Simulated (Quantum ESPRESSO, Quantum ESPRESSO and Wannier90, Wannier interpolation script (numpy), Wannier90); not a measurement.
# Strain and the Hall conductivities of HfN

Aim: follow the Hall conductivities of HfN as the cell is strained.

Main program and level: Quantum ESPRESSO and Wannier90; PBE, plane waves, spinors with spin–orbit coupling; Wannier interpolation.

The database entry behind the starting cell differs from later determinations by our own check (about 0.3 % short), so it need not match the best structure at ambient conditions.

## Step 1: The structure

The structure is cubic, space group Fm-3m (No. 225). Conventional cell: a = 4.512 Å, b = 4.512 Å, c = 4.512 Å, α = 90.00°, β = 90.00°, γ = 90.00°. Nearest to Hf lie 6 N at 2.26 Å. N has 6 Hf at 2.26 Å nearest. Farther neighbours and most contacts between anions are not listed.

The cell is taken from the Crystallography Open Database. 

## Step 2: SCF on spinors, Quantum ESPRESSO

A spin Hall current needs spin–orbit coupling here, so the states are spinors from the start. The run fixes the density and the energy scale for the windows of the Wannier step.

File scf.in:

```
&control
  calculation = 'scf', prefix = 'w', outdir = './tmp', pseudo_dir = './pseudo'
/
&system
  ibrav = 0, nat = 2, ntyp = 2
  ecutwfc = 71
  occupations = 'smearing', smearing = 'fd', degauss = 0.003675
  nbnd = 31
  noncolin = .true., lspinorb = .true.
/
&electrons
  conv_thr = 1e-09, mixing_beta = 0.4, mixing_mode = 'plain', electron_maxstep = 100
/
CELL_PARAMETERS angstrom
 0.00000000 2.25600000 2.25600000
 2.25600000 0.00000000 2.25600000
 2.25600000 2.25600000 0.00000000
ATOMIC_SPECIES
 Hf 1.0 Hf.upf
 N 1.0 N.upf
ATOMIC_POSITIONS crystal
 Hf 0.00000000 0.00000000 0.00000000
 N 0.50000000 0.50000000 0.50000000
K_POINTS automatic
 8 8 8 0 0 0
```

Command:

```bash
> OMP_NUM_THREADS=1 mpirun -n 4 pw.x -nk 4 -in scf.in > scf.out
```

The program printed:

```text
[excerpt: banner, timings and solver notes left out]
Program PWSCF v.7.5 starts
     bravais-lattice index     =            0
     lattice parameter (alat)  =       6.0291  a.u.
     unit-cell volume          =     154.9687 (a.u.)^3
     number of atoms/cell      =            2
     number of atomic types    =            2
     number of electrons       =        17.00
     number of Kohn-Sham states=           31
[...]
Called by electrons:
     Called by c_bands:
     Called by *egterg:
     Called by h_psi:
                                        0.00s GPU  (     335 calls)
     General routines
     Parallel routines
=------------------------------------------------------------------------------=
   JOB DONE.
=------------------------------------------------------------------------------=
=------------------------------------------------------------------------------=
   JOB DONE.
=------------------------------------------------------------------------------=
[key lines of the parts left out:]
!    total energy              =    -134.06530228 Ry
the Fermi energy is    18.8374 ev
convergence has been achieved in  11 iterations
```

Wall time 9.7 s (4 MPI ranks of Intel Xeon 6975P-C (Granite Rapids), shared host); 38 s of CPU time.

This step gave:

- Fermi energy: 18.84 eV

The run, held to time reversal, converged; its Fermi energy lies at 18.84 eV on this program's zero.

## Step 3: Non-self-consistent run

This interface needs every point of a uniform mesh, without symmetry, and many empty states for the outer window.

File nscf.in:

```
&control
  calculation = 'nscf', prefix = 'w', outdir = './tmp', pseudo_dir = './pseudo', verbosity = 'low'
/
&system
  ibrav = 0, nat = 2, ntyp = 2
  ecutwfc = 71
  occupations = 'smearing', smearing = 'fd', degauss = 0.003675
  nbnd = 40
  noncolin = .true., lspinorb = .true.
  nosym = .true., noinv = .true.
/
&electrons
  conv_thr = 1e-09, mixing_beta = 0.4, mixing_mode = 'plain', electron_maxstep = 100, diago_full_acc = .true.
/
CELL_PARAMETERS angstrom
 0.00000000 2.25600000 2.25600000
 2.25600000 0.00000000 2.25600000
 2.25600000 2.25600000 0.00000000
ATOMIC_SPECIES
 Hf 1.0 Hf.upf
 N 1.0 N.upf
ATOMIC_POSITIONS crystal
 Hf 0.00000000 0.00000000 0.00000000
 N 0.50000000 0.50000000 0.50000000
K_POINTS crystal
125
 0.0000000000 0.0000000000 0.0000000000 0.00800000
 0.0000000000 0.0000000000 0.2000000000 0.00800000
 0.0000000000 0.0000000000 0.4000000000 0.00800000
 ... (the rest of the uniform mesh)
```

Command:

```bash
> OMP_NUM_THREADS=1 mpirun -n 4 pw.x -nk 4 -in nscf.in > nscf.out
```

The program printed:

```text
[excerpt: banner, timings and solver notes left out]
[banner, memory and clock lines left out]
     bravais-lattice index     =            0
     lattice parameter (alat)  =       6.0291  a.u.
     unit-cell volume          =     154.9687 (a.u.)^3
     number of atoms/cell      =            2
     number of atomic types    =            2
     number of electrons       =        17.00
     number of Kohn-Sham states=           40
     kinetic-energy cutoff     =      71.0000  Ry
     charge density cutoff     =     284.0000  Ry
[...]
Dense  grid:    12387 G-vectors     FFT dimensions: (  36,  36,  36)
     The potential is recalculated from file :
     ./tmp/w.save/charge-density
     Starting wfcs are   28 randomized atomic wfcs +   12 random wfcs
     Band Structure Calculation
     End of band structure calculation
     Number of k-points >= 100: set verbosity='high' to print the bands.
     the Fermi energy is    18.9312 ev
     (compare with:    18.8374 eV, computed in scf)
     XML data file, pseudopotentials, collected wavefunctions
                                        0.00s GPU  (    1644 calls)
                                        0.00s GPU  (    1644 calls)
```

The job ended after 31 s (4 MPI ranks).

## Step 4: The interface to Wannier90

Overlaps between neighbouring points give spreads and the position operator; the spin matrices serve the spin current.

File pw2wan.in:

```
&inputpp
  outdir = './tmp', prefix = 'w', seedname = 'w'
  write_mmn = .true., write_amn = .true., write_spn = .true., spn_formatted = .true.
/
```

Command:

```bash
> OMP_NUM_THREADS=1 mpirun -n 4 pw2wannier90.x -in pw2wan.in > pw2wannier90.out
```

The program printed:

```text
[excerpt: banner, timings and solver notes left out]
[banner, memory and clock lines left out]
     Reading nscf_save data
     ./tmp/w.save/
     IMPORTANT: XC functional enforced from input :
     Exchange-correlation= PBE
                           (   1   4   3   4   0   0   0)
     Any further DFT definition will be discarded
     Please, verify this is what you really want
     Reading collected, re-writing distributed wavefunctions
      Spin CASE ( non-collinear )
  Wannier mode is: standalone
  -----------------
  *** Reading nnkp
  -----------------
[...]
0.000000    0.000000    0.000000  2  1  1    1.000000
[... cut ...]
  *** Compute  A projections
  Number of local k points =      125
  AMN calculated
  ---------------
  *** Compute  M
  ---------------
  Number of local k points =      125
  MMN calculated
  ------------------
  *** Compute  Spin
  ------------------
  Number of local k points =      125
  SPIN calculated
  *** Orbital terms are not computed
  *** SHC terms are not computed
  ----------------
  *** Write bands
  ----------------
  *** Plot info is not printed
  *** Parity info is not printed
  ------------
  *** Stop pp
  ------------
     Internal routines:
     Internal routines:
```

Wall time 9.5 s (4 MPI ranks).

## Step 5: Subspace and localisation

Wannier90 first disentangles the subspace, then fixes the gauge.

File w.win:

```
num_wann = 20
num_bands = 32
exclude_bands = 1-8
dis_win_max = 42.12
dis_froz_max = 21.84
dis_num_iter = 200
dis_conv_tol = 1e-7
dis_mix_ratio = 0.8
num_iter = 200
conv_tol = 1e-6
conv_window = 4
num_print_cycles = 50
guiding_centres = true
spinors = true
spn_formatted = true
write_u_matrices = true
begin projections
f=0.000000,0.000000,0.000000:s;d
f=0.500000,0.500000,0.500000:s;p
end projections
begin unit_cell_cart
ang
 0.00000000 2.25600000 2.25600000
 2.25600000 0.00000000 2.25600000
 2.25600000 2.25600000 0.00000000
end unit_cell_cart
begin atoms_frac
Hf 0.00000000 0.00000000 0.00000000
N 0.50000000 0.50000000 0.50000000
end atoms_frac
mp_grid = 5 5 5
begin kpoints
 0.0000000000 0.0000000000 0.0000000000
 0.0000000000 0.0000000000 0.2000000000
 0.0000000000 0.0000000000 0.4000000000
 ... (the rest of the uniform mesh)
end kpoints
```

Command:

```bash
> OMP_NUM_THREADS=1 mpirun -n 4 wannier90.x w > wannier90.out
```

The program printed:

```text
[excerpt: banners, tables of k-points and intermediate centres left out]
                                    SYSTEM
                                    ------
                              Lattice Vectors (Ang)
                    a_1     0.000000   2.256000   2.256000
                    a_2     2.256000   0.000000   2.256000
                    a_3     2.256000   2.256000   0.000000
                   Unit Cell Volume:      22.96399  (Ang^3)
                        Reciprocal-Space Vectors (Ang^-1)
                    b_1    -1.392550   1.392550   1.392550
[...]
 All done: wannier90 exiting
```

Numbers from this step:

```
gauge-invariant spread : 22.57 Å²
diagonal spread        : 0.001146 Å²
off-diagonal spread    : 3.726 Å²
total spread           : 26.30 Å²
```

Interpolated by postw90 (geninterp) along a path through the zone, the model misses the run's bands near the Fermi energy by 54 meV r.m.s. (144 meV at most).

## Step 6: Sums over the zone

The spin Berry curvature peaks sharply where spin–orbit coupling splits states near the Fermi energy, so the sum is repeated on finer meshes, and a temperature smooths the occupation step.

A script takes Wannier90's subspace and gauge as they are, with no iterations of its own, and reads the exact spin matrices. Pairs of states closer than 0.02 eV are damped in the spin and orbital sums (the key broadening serves the optics alone). Meshes are rounded to multiples of the Wannier mesh, and the results are averaged over the point group, which imposes its zeros and equalities. 

File berry.in:

```
seed = w
model = wannier90
reduce_mesh = true
fermi_energy = 18.83740
temperature = 300
threads = 4
electrons = 9
meshes = 40 40 40  80 80 80  120 120 120
outer_window = 1.12 42.12
frozen_window = 1.12 21.84
broadening = 0.1
```

Command:

```bash
> python berry.py berry.in
```

The program printed:

```text
Wannier interpolation of Berry-phase quantities

 bands 32, functions 20, k-points 125 (5 5 5), neighbours 8
 states in the outer window: 22 to 30; frozen: 10 to 20
 subspace: Omega_I = 22.5711 A^2 [...]; least singular value of the projections 2.11e-01; [...]; share on the trial orbitals 0.9747
 total spread 26.2988 A^2
   n      centre (A)                     spread (A^2)
   1    0.0000    0.0000    0.0000     2.4375
   2    0.0000    0.0000    0.0000     2.4375
   3    0.0000    0.0000    0.0000     1.1194
   4    0.0000    0.0000    0.0000     1.1194
   5    0.0000    0.0000    0.0000     1.7718
   6    0.0000    0.0000    0.0000     1.7718
[...]
sums are averaged over 96 operations of the point group (48 with time reversal)
 Fermi level of the model for 9 electrons at 300 K: 18.8372 eV (-0 meV from the typed one)
 model ready after 2 s

 anomalous Hall conductivity at the Fermi level (S/cm)
   mesh            T = 0: yz          zx          xy    |  T: yz          zx          xy       seconds   points summed
   40   40   40          0.0         0.0         0.0  |         0.0         0.0         0.0      10.1     64000
   80   80   80          0.0         0.0         0.0  |         0.0         0.0         0.0       3.1     18125
  120  120  120          0.0         0.0         0.0  |         0.0         0.0         0.0       8.3     51625
 mesh 40 40 40: spin Hall z:xy x:yz y:zx    -159.2    -159.2    -159.2; orbital     581.9     581.9     581.9; Nernst   0.000   0.000   0.000
 mesh 80 80 80: spin Hall z:xy x:yz y:zx    -165.5    -165.5    -165.5; orbital     588.9     588.9     588.9; Nernst   0.000   0.000   0.000
 mesh 120 120 120: spin Hall z:xy x:yz y:zx    -162.3    -162.3    -162.3; orbital     585.6     585.6     585.6; Nernst   0.000   0.000   0.000
 largest part removed by the averaging on the shifted mesh 40 40 40 (noise of model and mesh): ahc 0, shc 10, ohc 29

 at the Fermi level, T = 300 K: states below 9.000, density of states 0.597 /eV a cell
[...]
plasma energies xx yy zz (eV):    9.229    9.229    9.229
[...]
spin Hall conductivity ((hbar/e) S/cm); rows current, columns field
   x         0.0        0.0        0.0
             0.0        0.0     -162.3
             0.0      162.3        0.0
   y         0.0        0.0      162.3
             0.0        0.0        0.0
          -162.3        0.0        0.0
   z         0.0     -162.3        0.0
           162.3        0.0        0.0
             0.0        0.0        0.0
 orbital (atom-centred) Hall conductivity ((hbar/e) S/cm); rows current, columns field
   x         0.0        0.0        0.0
             0.0        0.0      585.6
             0.0     -585.6        0.0
   y         0.0        0.0     -585.6
             0.0        0.0        0.0
           585.6        0.0        0.0
   z         0.0      585.6        0.0
          -585.6        0.0        0.0
             0.0        0.0        0.0
[...]
done after 24 s
```

Elapsed: 24 s, on 4 threads; peak memory 0.23 GiB.

The model misses the run's bands near the Fermi energy by more than 50 meV r.m.s. or 400 meV, so its sums are not taken as properties.

This step gave:

```yaml
least_singular_value_of_the_projections: 0.2110
miss_along_the_path_near_the_fermi_energy_r_m_s: 0.054 eV
miss_along_the_path_near_the_fermi_energy_largest: 0.1443 eV
```

## Step 7: The state with spin–orbit coupling, Quantum ESPRESSO

The cell is changed (axial strain -0.010, counted from the unstrained cell), and the chain is run anew.

The cell differs from the one that the last finished run ended in (a 3.190 → 3.183 Å, b 3.190 → 3.183 Å, c 3.190 → 3.207 Å, α 60.0 → 59.8°, β 60.0 → 59.8°, γ 60.0 → 60.5°).

scf.in, as its differences from that of step 2:

```diff
@@ -14,5 +14,5 @@
 CELL_PARAMETERS angstrom
- 0.00000000 2.25600000 2.25600000
- 2.25600000 0.00000000 2.25600000
- 2.25600000 2.25600000 0.00000000
+ 0.00000000 2.26736531 2.23344000
+ 2.26736531 0.00000000 2.23344000
+ 2.26736531 2.26736531 0.00000000
 ATOMIC_SPECIES
```

Command:

```bash
> OMP_NUM_THREADS=1 mpirun -n 4 pw.x -nk 4 -in scf.in > scf.out
```

The program printed:

```text
[excerpt: banner, timings and solver notes left out]
[banner, memory and clock lines left out]
     bravais-lattice index     =            0
     lattice parameter (alat)  =       6.0143  a.u.
     unit-cell volume          =     154.9687 (a.u.)^3
     number of atoms/cell      =            2
     number of atomic types    =            2
     number of electrons       =        17.00
     number of Kohn-Sham states=           31
[...]
The total energy is F=E-TS. E is the sum of the following terms:
     one-electron contribution =      -6.53346485 Ry
     hartree contribution      =      13.61335900 Ry
     xc contribution           =     -34.93860075 Ry
     ewald contribution        =    -106.20565465 Ry
     convergence has been achieved in  10 iterations
     XML data file, charge density, pseudopotentials, collected wavefunctions
                                        0.00s GPU  (     596 calls)
                                        0.00s GPU  (     596 calls)
[key lines of the parts left out:]
!    total energy              =    -134.06489901 Ry
the Fermi energy is    18.8484 ev
```

Wall time 16 s (4 MPI ranks); 62 s of CPU time.

Numbers from this step:

- Fermi energy: 18.85 eV

The run, held to time reversal, converged; its Fermi energy lies at 18.85 eV on this program's zero.

(Continued in part 2 of 2.)

[Logs and program files are shortened in this print: banners, set-up blocks, solver, clock and traceback lines can be left out without a mark of their own.]

[Logs are printed without paths, hosts, clocks, repeated set-up lines and the standing remarks that a program may print on its own settings, such as how far it seeks lower states.]

[Hosts, paths, dates, database ids (printed as entryN), source tags and the programs' standing remarks are cut or masked in the printed files.]

[Where a cell is said to come from a database of computed structures, the database is the Materials Project.]

[Lattice constants of own cells that a recipe calls measured were typed without a cited source.]
